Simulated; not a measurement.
# CuS2 (model structure): what the settings do to the optical spectrum

Settings are changed, step by step, from a base run on CuS2 (model structure). The cell was made here by substitution or stacking, whether or not such a phase is known.

Main program and level: unnamed code; DFT, PBE, plane-wave PAW, default files, scalar-relativistic, independent-particle optical response without local fields.

## Step 1: Set-up

The cell holds 6 atoms: 2 Cu and 4 S. Cell: a = 3.576 Å, b = 5.498 Å, c = 34.276 Å, α = 90.0°, β = 90.0°, γ = 90.0°. All O replaced by S in a single layer of CuO2. Vacuum lies along c. The height across the vacuum is the one that the program set for its solve, not the one typed.

## Step 2: Relaxation

The structure was built or cut out here, so it is relaxed before any spectrum is computed.

This step: DFT, PBE, plane-wave PAW, default files, scalar-relativistic, relaxation.

File input.yaml:

```yaml
crystal:
  lattice:
    - [3.57648434, 0.0, 0.0]
    - [0.0, 5.49837993, 0.0]
    - [0.0, 0.0, 20.13762492]
  atoms:
    - { symbol: Cu, position: [0.0, 0.0, 0.55420963] }
    - { symbol: Cu, position: [0.5, 0.5, 0.44579037] }
    - { symbol: S, position: [0.0, 0.5, 0.52553022] }
    - { symbol: S, position: [0.0, 0.5, 0.36994849] }
    - { symbol: S, position: [0.5, 0.0, 0.47446978] }
    - { symbol: S, position: [0.5, 0.0, 0.63005151] }
  periodic: [true, true, false]
kpoints:
  mp_grid: { grid: [8, 5, 1] }
scf:
  occupations: { method: fermi_dirac, width: 0.05 }
hamiltonian:
  xc: pbe
  pseudopotentials: { kind: paw }
output:
  forces: true
  stress: true
relax:
  f_tol: 0.02
  max_steps: 50
  cell: {}
```

Launch:

```bash
dft run input.yaml --threads 4 --pin off --max-ram 8192MiB --backend cpu --events-out ev --progress --plain --runs-dir out
```

Numbers of over 12 decimals in the logs are rounded to 6 here.

The log of the run:

```text
[...]
cell:  # Å, volume = 597.7395 Å³
    - [3.400679, 0.0, 0.0]
    - [0.0, 5.128139, 0.0]
    - [0.0, 0.0, 34.275714]
  atoms:
    - { symbol: Cu, position: [0, 0.0, 0.321236] }
    - { symbol: Cu, position: [0.5, 0.500000, 0.266283] }
    - { symbol: S, position: [0, 0.500000, 0.309268] }
    - { symbol: S, position: [0, 0.500000, 0.224355] }
    - { symbol: S, position: [0.5, 0.0, 0.278250] }
    - { symbol: S, position: [0.5, 0.0, 0.363164] }
[key lines of the parts left out:]
SCF converged after 9 iterations
Free energy (F): -16856.793887 eV
Fermi energy:    -6.215755 eV
P = ½ c Tr σ = 0.0120 N/m
```

It took 70 s on 4 threads of Intel Xeon Platinum 8259CL at 2.50GHz (Skylake/Cascade Lake), shared host; peak memory 1.2 GiB.

With the open boundary the program solves in a cell lengthened to 34.3 Å along the normal; volumes below are of that cell.

Relaxation path:

| step | energy less that of the first step (eV) | largest force component (eV/Å) | volume (Å³) |
| --- | --- | --- | --- |
| 1 | 0.0000 | 1.3503 | 674.03 |
| 2 | -0.6616 | 0.6059 | 645.43 |
| 3 | -0.7943 | 0.3654 | 607.65 |
| 4 | -0.8391 | 0.1386 | 597.38 |
| 5 | -0.8418 | 0.0358 | 595.48 |
| 6 | -0.8428 | 0.0254 | 597.92 |
| 7 | -0.8429 | 0.0056 | 598.25 |
| 8 | -0.8429 | 0.0018 | 597.74 |
| 9* | -0.8404 | 0.0018 | 597.74 |

Relaxation steps marked * repeat the geometry before them on a plane-wave basis chosen anew for their cell, so energy and pressure can jump there.

The run keeps the 8 symmetry operations that it works with, so distortions that break them were not tested.

| cell as run | before | after | change |
| --- | --- | --- | --- |
| a (Å) | 3.576 | 3.401 | -4.9 % |
| b (Å) | 5.498 | 5.128 | -6.7 % |

The atoms that moved most (Å, along periodic axes as changes of fractional coordinates times the final cell, across vacuum about the mean position):

| atom | dx | dy | dz | length |
| --- | --- | --- | --- | --- |
| S6 | 0.000 | 0.000 | -0.240 | 0.240 |
| S4 | 0.000 | 0.000 | 0.240 | 0.240 |
| Cu1 | 0.000 | 0.000 | -0.150 | 0.150 |
| Cu2 | 0.000 | 0.000 | 0.150 | 0.150 |
| S3 | 0.000 | 0.000 | 0.017 | 0.017 |
| S5 | 0.000 | 0.000 | -0.017 | 0.017 |

The relaxation ends with a largest force component of 0.0018 eV/Å.

## Step 3: Spectrum

The spectrum is a sum over vertical transitions between filled and empty bands at the fixed density, so many empty bands are needed.

This step: DFT, PBE, plane-wave PAW, default files, scalar-relativistic, independent-particle optical response without local fields.

File input.yaml:

```yaml
crystal:
  lattice:
    - [3.4006791775, 0.0, 0.0]
    - [0.0, 5.1281390153, 0.0]
    - [0.0, 0.0, 19.76]
  atoms:
    - { symbol: Cu, position: [0.0, 0.0, 0.5476612793] }
    - { symbol: Cu, position: [0.5, 0.5, 0.4523387207] }
    - { symbol: S, position: [0.0, 0.5, 0.5269020109] }
    - { symbol: S, position: [0.0, 0.5, 0.3796115027] }
    - { symbol: S, position: [0.5, 0.0, 0.4730979891] }
    - { symbol: S, position: [0.5, 0.0, 0.6203884973] }
kpoints:
  mp_grid: { grid: [10, 7, 1] }
scf:
  occupations: { method: fermi_dirac, width: 0.1 }
hamiltonian:
  xc: pbe
  pseudopotentials: { kind: paw }
output:
  optics:
    e_range: [0, 10]
    de: 0.05
    sigma: 0.1
    drude_damping: 0.05
    nscf_kmesh: { grid: [14, 10, 1] }
    bands: { spectra_wanted_up_to: 10 }
```

The log of the run:

```text
[...]
Crystal: 6 atoms, lattice volume = 344.598 Å³
Basis set: ecut = 420 eV, 6761 PW (Γ)
Bands: 38, of which v1, the nominal top of the filled ones, is band 31 counted from 1 (30 counted from 0)
[...]
k-points: 24 of 70
[...]
SCF 1 converged in 11 iterations: F = -16856.862385 eV  dr2 = 6.67e-12
[...]
SCF converged after 11 iterations
Free energy (F): -16856.862385 eV
[...]
Fermi energy:    -1.928198 eV
[...]
(head of the table of spectra)
# intraband_term = drude
# n_periodic_directions = 2
# eps1_interband_at_0(xx yy zz xy xz yz) = 20.151817 20.744852 9.192756 -0.000000 0.000000 0.000000
# eps1_interband_at_0_completed(xx yy zz) = 20.184876 20.786319 9.228782
# k_sum = mesh_cells
# eps2_relative_error = 0.0008
# drude_weight_relative_error = 0.0058
# eps1_interband_at_0_relative_error = 0.0062
# f_sum_interband_n_eff(xx yy zz) = 26.395613 23.274556 26.236781
# f_sum_interband_n_eff_momentum_only(xx yy zz) = 29.277246 27.121081 29.277376
# fermi_ev = -1.928320
# fermi_mp_grid = 14 10 1
# fermi_mp_shift = 0 0 0
# occupation_method = fermi_dirac
# smearing_width_ev = 1e-1
# drude_damping_ev = 5e-2
# drude_plasma_energy_squared_ev2(xx yy zz xy xz yz) = 1.643169 6.635214 0.000000 0.000000 0.000000 0.000000
# drude_plasma_energy_ev(xx yy zz) = 1.281861 2.575891 0.000000
# f_sum_intraband_n_eff(xx yy zz) = 0.410658 1.658260 0.000000
# f_sum_n_eff(xx yy zz) = 26.806270 24.932817 26.236781 of n_electrons = 62.000000
```

The job ended after 1.7 min (4 threads; peak memory 2.1 GiB; 6.3 min of CPU time).

This step gave:

| Quantity | Value |
| --- | --- |
| strongest absorbance peak | 1.513 eV |
| peak absorbance | 24.56 % |
| bands summed | 76 |
| spectra valid up to | 14.85 eV |
| program's estimate of the k-sum error in Im epsilon | 0.08 % |
| electrons in the f-sum | 26.81 |

The absorbance of the free sheet has structure finer than the step of the table below, so its rows give means over 0.25 eV, whole bins alone (the curve runs from 0.3 to 10 eV). Peaks (eV: height): E ∥ x 1.500: 24.5, 7.100: 17.1, 8.250: 22.1; E ∥ y 0.850: 15.6, 6.000: 7.65, 8.200: 10.2, 9.550: 13.9.

The absorbance of the free sheet by photon energy; means over each step:

| photon energy (eV) | E ∥ x (%) | E ∥ y (%) |
| --- | --- | --- |
| 0.50 | 2.93 | 5.55 |
| 0.75 | 9.83 | 12.4 |
| 1.00 | 15.1 | 15.0 |
| 1.25 | 16.5 | 11.7 |
| 1.50 | 22.6 | 6.44 |
| 1.75 | 17.1 | 3.80 |
| 2.00 | 8.82 | 3.60 |
| 2.25 | 7.15 | 2.99 |
| 2.50 | 4.78 | 2.13 |
| 2.75 | 3.48 | 1.50 |
| 3.00 | 2.87 | 1.53 |
| 3.25 | 2.71 | 1.24 |
| 3.50 | 2.87 | 1.50 |
| 3.75 | 2.89 | 1.54 |
| 4.00 | 2.50 | 1.77 |
| 4.25 | 1.59 | 2.12 |
| 4.50 | 1.09 | 1.67 |
| 4.75 | 0.937 | 1.20 |
| 5.00 | 2.07 | 0.941 |
| 5.25 | 3.33 | 3.11 |
| 5.50 | 3.06 | 4.38 |
| 5.75 | 3.79 | 5.33 |
| 6.00 | 4.08 | 7.49 |
| 6.25 | 3.37 | 7.27 |
| 6.50 | 4.78 | 6.53 |
| 6.75 | 11.8 | 7.07 |
| 7.00 | 15.4 | 6.12 |
| 7.25 | 14.4 | 6.31 |
| 7.50 | 15.3 | 7.73 |
| 7.75 | 14.3 | 9.26 |
| 8.00 | 14.5 | 8.82 |
| 8.25 | 20.7 | 9.77 |
| 8.50 | 18.5 | 8.19 |
| 8.75 | 14.1 | 7.11 |
| 9.00 | 13.0 | 8.82 |
| 9.25 | 13.6 | 10.1 |
| 9.50 | 10.9 | 12.7 |
| 9.75 | 9.06 | 12.4 |

## Step 4: Cutoff, 300 eV

The plane-wave cutoff bounds the basis of the wave functions.

Edit input.yaml of step 3 so:

```diff
@@ -19,2 +19,4 @@
   pseudopotentials: { kind: paw }
+basis:
+  ecutwfc: 300
 output:
```

The log of the run:

```text
Warning: basis.ecutwfc = 300 eV is below the records' recommended 420 eV, and the density's cutoff is lower with it unless basis.ecutrho_ratio is high enough to keep the records' density cutoff: compare with a run at a higher cutoff
[...]
Crystal: 6 atoms, lattice volume = 344.598 Å³
Basis set: ecut = 300 eV, 4089 PW (Γ)
Bands: 38, of which v1, the nominal top of the filled ones, is band 31 counted from 1 (30 counted from 0)
[...]
k-points: 24 of 70
[...]
SCF 1 converged in 13 iterations: F = -16856.201455 eV  dr2 = 7.37e-12
[...]
SCF converged after 13 iterations
Free energy (F): -16856.201455 eV
[...]
Fermi energy:    -1.942623 eV
[...]
(head of the table of spectra)
# intraband_term = drude
# n_periodic_directions = 2
[...]
# eps1_interband_at_0_completed(xx yy zz) = 20.888561 20.301041 9.250732
# k_sum = mesh_cells
# eps2_relative_error = 0.0008
# drude_weight_relative_error = 0.0057
# eps1_interband_at_0_relative_error = 0.0080
# f_sum_interband_n_eff(xx yy zz) = 26.281772 23.182853 26.134207
# f_sum_interband_n_eff_momentum_only(xx yy zz) = 29.135297 27.012648 29.154939
# fermi_ev = -1.942447
# fermi_mp_grid = 14 10 1
# fermi_mp_shift = 0 0 0
# occupation_method = fermi_dirac
# smearing_width_ev = 1e-1
# drude_damping_ev = 5e-2
[...]
# drude_plasma_energy_ev(xx yy zz) = 1.300164 2.566768 0.000000
# f_sum_intraband_n_eff(xx yy zz) = 0.422469 1.646535 0.000000
# f_sum_n_eff(xx yy zz) = 26.704241 24.829388 26.134207 of n_electrons = 62.000000
```

It took 65 s on 4 threads; peak memory 1.6 GiB; 4.1 min of CPU time.

Numbers from this step:

| Quantity | Value |
| --- | --- |
| strongest absorbance peak | 1.506 eV |
| peak absorbance | 24.81 % |
| spectra valid up to | 14.86 eV |
| electrons in the f-sum | 26.70 |

The absorbance of the free sheet, E ∥ x has structure finer than the step of the table below, so its rows give means over 0.5 eV, whole bins alone (the curve runs from 0.3 to 10 eV). Peaks (eV: height): base run 1.50: 24.5, 7.10: 17.1, 8.25: 22.1; cutoff, 300 eV 1.50: 24.8, 7.10: 16.7, 7.60: 16.3, 8.30: 21.3.

The runs together, line E ∥ x. Table of absorbance of the free sheet, E ∥ x by photon energy; means over each step:

| photon energy (eV) | base run (%) | cutoff, 300 eV (%) |
| --- | --- | --- |
| 1.0 | 14.7 | 14.8 |
| 1.5 | 20.4 | 20.5 |
| 2.0 | 10.2 | 9.88 |
| 2.5 | 4.99 | 4.75 |
| 3.0 | 2.90 | 2.83 |
| 3.5 | 2.86 | 2.80 |
| 4.0 | 2.38 | 2.39 |
| 4.5 | 1.14 | 1.15 |
| 5.0 | 2.11 | 1.97 |
| 5.5 | 3.20 | 3.15 |
| 6.0 | 4.04 | 3.94 |
| 6.5 | 5.95 | 5.33 |
| 7.0 | 14.6 | 14.4 |
| 7.5 | 14.8 | 14.8 |
| 8.0 | 15.7 | 14.9 |
| 8.5 | 18.3 | 19.0 |
| 9.0 | 13.3 | 13.5 |
| 9.5 | 11.0 | 11.1 |

The strongest peak stays at 1.51 eV, in 65 % of the base run's time.

## Step 5: Biaxial strain, x +6.0 %, y +6.0 %

How does the response follow a deformation of the cell?

Edit input.yaml of step 4 so:

```diff
@@ -2,4 +2,4 @@
   lattice:
-    - [3.4006791775, 0.0, 0.0]
-    - [0.0, 5.1281390153, 0.0]
+    - [3.6047199281, 0.0, 0.0]
+    - [0.0, 5.4358273562, 0.0]
     - [0.0, 0.0, 19.76]
@@ -19,4 +19,2 @@
   pseudopotentials: { kind: paw }
-basis:
-  ecutwfc: 300
 output:
```

The log of the run:

```text
[...]
Crystal: 6 atoms, lattice volume = 387.190 Å³
Basis set: ecut = 420 eV, 7489 PW (Γ)
Bands: 38, of which v1, the nominal top of the filled ones, is band 31 counted from 1 (30 counted from 0)
[...]
k-points: 24 of 70
[...]
SCF 1 converged in 13 iterations: F = -16856.553069 eV  dr2 = 4.64e-12
[...]
SCF converged after 13 iterations
Free energy (F): -16856.553069 eV
[...]
Fermi energy:    -2.450951 eV
[...]
(head of the table of spectra)
# intraband_term = drude
# n_periodic_directions = 2
[...]
# eps1_interband_at_0_completed(xx yy zz) = 34.258248 31.824805 8.520025
# k_sum = mesh_cells
# eps2_relative_error = 0.0008
# drude_weight_relative_error = 0.0044
# eps1_interband_at_0_relative_error = 0.0037
# f_sum_interband_n_eff(xx yy zz) = 25.860131 23.041413 25.726156
# f_sum_interband_n_eff_momentum_only(xx yy zz) = 28.907122 26.796159 28.900483
# fermi_ev = -2.450441
# fermi_mp_grid = 14 10 1
# fermi_mp_shift = 0 0 0
# occupation_method = fermi_dirac
# smearing_width_ev = 1e-1
# drude_damping_ev = 5e-2
[...]
# drude_plasma_energy_ev(xx yy zz) = 1.326000 2.137141 0.000000
# f_sum_intraband_n_eff(xx yy zz) = 0.493738 1.282554 0.000000
# f_sum_n_eff(xx yy zz) = 26.353869 24.323967 25.726156 of n_electrons = 62.000000
```

The job ended after 2 min (4 threads; peak memory 2.2 GiB; 7.3 min of CPU time).

Read-outs, printed or worked out from the files:

| Item | Value |
| --- | --- |
| strongest absorbance peak | 1.330 eV |
| peak absorbance | 25.99 % |
| bands summed | 78 |
| spectra valid up to | 15.17 eV |
| electrons in the f-sum | 26.35 |

The atoms keep their fractional positions in the strained cell; they aren't relaxed.

The absorbance of the free sheet, E ∥ x has structure finer than the step of the table below, so its rows give means over 0.5 eV, whole bins alone (the curve runs from 0.3 to 10 eV). Peaks (eV: height): base run 1.50: 24.5, 7.10: 17.1, 8.25: 22.1; biaxial strain, x +6.0 %, y +6.0 % 1.35: 25.8, 7.95: 22.1, 8.45: 14.6.

The runs together, line E ∥ x. Absorbance of the free sheet, E ∥ x against photon energy; means over each step:

| photon energy (eV) | base run (%) | biaxial strain, x +6.0 %, y +6.0 % (%) |
| --- | --- | --- |
| 1.0 | 14.7 | 14.2 |
| 1.5 | 20.4 | 16.2 |
| 2.0 | 10.2 | 4.34 |
| 2.5 | 4.99 | 2.90 |
| 3.0 | 2.90 | 2.71 |
| 3.5 | 2.86 | 1.89 |
| 4.0 | 2.38 | 0.839 |
| 4.5 | 1.14 | 1.98 |
| 5.0 | 2.11 | 2.89 |
| 5.5 | 3.20 | 1.90 |
| 6.0 | 4.04 | 4.53 |
| 6.5 | 5.95 | 13.1 |
| 7.0 | 14.6 | 14.4 |
| 7.5 | 14.8 | 14.3 |
| 8.0 | 15.7 | 16.2 |
| 8.5 | 18.3 | 13.6 |
| 9.0 | 13.3 | 11.2 |
| 9.5 | 11.0 | 9.10 |

The strongest peak goes from 1.51 to 1.33 eV, at about the same cost.

## Step 6: Another setting tried

In this try the input is made faulty on purpose, to show what that does.

Edit input.yaml of step 5 so:

```diff
@@ -2,4 +2,4 @@
   lattice:
-    - [3.6047199281, 0.0, 0.0]
-    - [0.0, 5.4358273562, 0.0]
+    - [3.4006791775, 0.0, 0.0]
+    - [0.0, 5.1281390153, 0.0]
     - [0.0, 0.0, 19.76]
@@ -16,2 +16,3 @@
   occupations: { method: fermi_dirac, width: 0.1 }
+  max_iter: 60
 hamiltonian:
@@ -23,5 +24,6 @@
     de: 0.05
-    sigma: 0.1
+    sigma: 0.05
     drude_damping: 0.05
-    nscf_kmesh: { grid: [14, 10, 1] }
+    nscf_kmesh: { grid: [5, 3, 1] }
     bands: { spectra_wanted_up_to: 10 }
+    kdotp_interpolation: "off"
```

The log of the run:

```text
[...]
Crystal: 6 atoms, lattice volume = 344.598 Å³
Basis set: ecut = 420 eV, 6761 PW (Γ)
Bands: 38, of which v1, the nominal top of the filled ones, is band 31 counted from 1 (30 counted from 0)
Symmetry: 8 space group operations
[...]
k-points: 24 of 70
[...]
SCF iter   1: F=—  HF=-16856.863559 eV  |F-HF|=—  |Δ(HF+E_count)|=         —  Δρ=2.85e-3  dr2=6.12e-2  ethr=1.77e-3  ⟨swp⟩=10.6  Hψ=4854  notcnv=0
[...]
SCF iter  11: F=-16856.862385 eV  HF=-16856.862385 eV  |F-HF|=4.00e-11  |Δ(HF+E_count)|=  6.51e-10  Δρ=4.77e-8  dr2=6.67e-12  ethr=1.00e-12  ⟨swp⟩=4.4  Hψ=3483  notcnv=0
SCF 1 converged in 11 iterations: F = -16856.862385 eV  dr2 = 6.67e-12
[...]
NSCF: frozen V_eff on 6 k-points
WARN: output.optics: on 9 of the rows wanted, those up to 10.000 eV, the energy-loss function is not bounded in the bands left out, and is left empty along some axis. In full: what the bands over the 75 summed would add to eps1, eps2 and the energy-loss function is held between a lower and an upper bound (12 Lanczos steps). eps1, eps2 and their loss function (loss_summed_bands) are given on every row as the summed ba [...]
SCF converged after 11 iterations
Free energy (F): -16856.862385 eV
[...]
Internal energy: -16856.704435 eV  (E = F + TS)
E sigma→0 (E₀):  -16856.783410 eV
Entropy (-TS):   -0.157950 eV (-26.325 meV/atom)
Fermi energy:    -1.928198 eV
[...]
--- Band table (eV; the first three rows and the last of 24) ---
  k-point 0: bands = [... 27 lower, -2.9605, -2.6180, -2.1994, -2.1088, -1.9482, -0.6729, -0.4282, 2.5371, ... 3 higher]
  k-point 1: bands = [... 27 lower, -2.8118, -2.6866, -2.3335, -1.9543, -1.9184, -0.6590, -0.4375, 2.6697, ... 3 higher]
  k-point 2: bands = [... 27 lower, -2.8785, -2.5085, -2.4039, -1.8062, -1.7081, -0.6200, -0.4653, 3.0579, ... 3 higher]
  k-point 23: bands = [... 27 lower, -4.8290, -2.4144, -2.4144, -1.5947, -1.5947, -0.8882, -0.8882, 3.5105, ... 3 higher]
```

Run time: 18 s. Hardware: 4 threads; peak memory 0.87 GiB.

The run finished. A setting was moved off its sound value on purpose, so it serves as a test and not as the result.

The fault put into the input: a coarse mesh summed at its points with narrow lines (output.optics.kdotp_interpolation = "off", output.optics.nscf_kmesh.grid = [5, 3, 1] and output.optics.sigma = 0.05).

The cure is to go back to the base run's input.

The absorbance of the free sheet, E ∥ x has structure finer than the step of the table below, so its rows give means over 0.25 eV, whole bins alone (the curve runs from 0.3 to 10 eV). Peaks (eV: height): sound run 1.500: 24.5, 7.100: 17.1, 8.250: 22.1; this run 0.950: 37.9, 1.350: 45.6, 1.550: 29.4, 1.750: 36.1, 6.900: 40.2, 8.000: 33.1, 8.350: 30.3.

The runs together, line E ∥ x. Absorbance of the free sheet, E ∥ x against photon energy; means over each step:

| photon energy (eV) | sound run (%) | this run (%) |
| --- | --- | --- |
| 0.50 | 2.93 | 4.90 |
| 0.75 | 9.83 | 3.44 |
| 1.00 | 15.1 | 15.0 |
| 1.25 | 16.5 | 16.7 |
| 1.50 | 22.6 | 21.9 |
| 1.75 | 17.1 | 20.1 |
| 2.00 | 8.82 | 4.15 |
| 2.25 | 7.15 | 4.01 |
| 2.50 | 4.78 | 5.28 |
| 2.75 | 3.48 | 2.21 |
| 3.00 | 2.87 | 1.44 |
| 3.25 | 2.71 | 2.47 |
| 3.50 | 2.87 | 4.02 |
| 3.75 | 2.89 | 1.79 |
| 4.00 | 2.50 | 2.78 |
| 4.25 | 1.59 | 2.55 |
| 4.50 | 1.09 | 0.626 |
| 4.75 | 0.937 | 1.12 |
| 5.00 | 2.07 | 1.51 |
| 5.25 | 3.33 | 3.84 |
| 5.50 | 3.06 | 3.10 |
| 5.75 | 3.79 | 3.91 |
| 6.00 | 4.08 | 7.24 |
| 6.25 | 3.37 | 2.51 |
| 6.50 | 4.78 | 8.66 |
| 6.75 | 11.8 | 8.39 |
| 7.00 | 15.4 | 18.4 |
| 7.25 | 14.4 | 2.46 |
| 7.50 | 15.3 | 13.2 |
| 7.75 | 14.3 | 10.7 |
| 8.00 | 14.5 | 17.3 |
| 8.25 | 20.7 | 16.4 |
| 8.50 | 18.5 | 18.5 |
| 8.75 | 14.1 | 14.7 |
| 9.00 | 13.0 | 11.9 |
| 9.25 | 13.6 | 15.5 |
| 9.50 | 10.9 | 8.76 |
| 9.75 | 9.06 | 4.48 |

[end of part 1 of 2]

[Logs are printed without paths, hosts, clocks, repeated set-up lines and the standing remarks that a program may print on its own settings, such as how far it seeks lower states.]

[Hosts, paths, dates, database ids (printed as entryN), source tags and the programs' standing remarks are cut or masked in the printed files.]
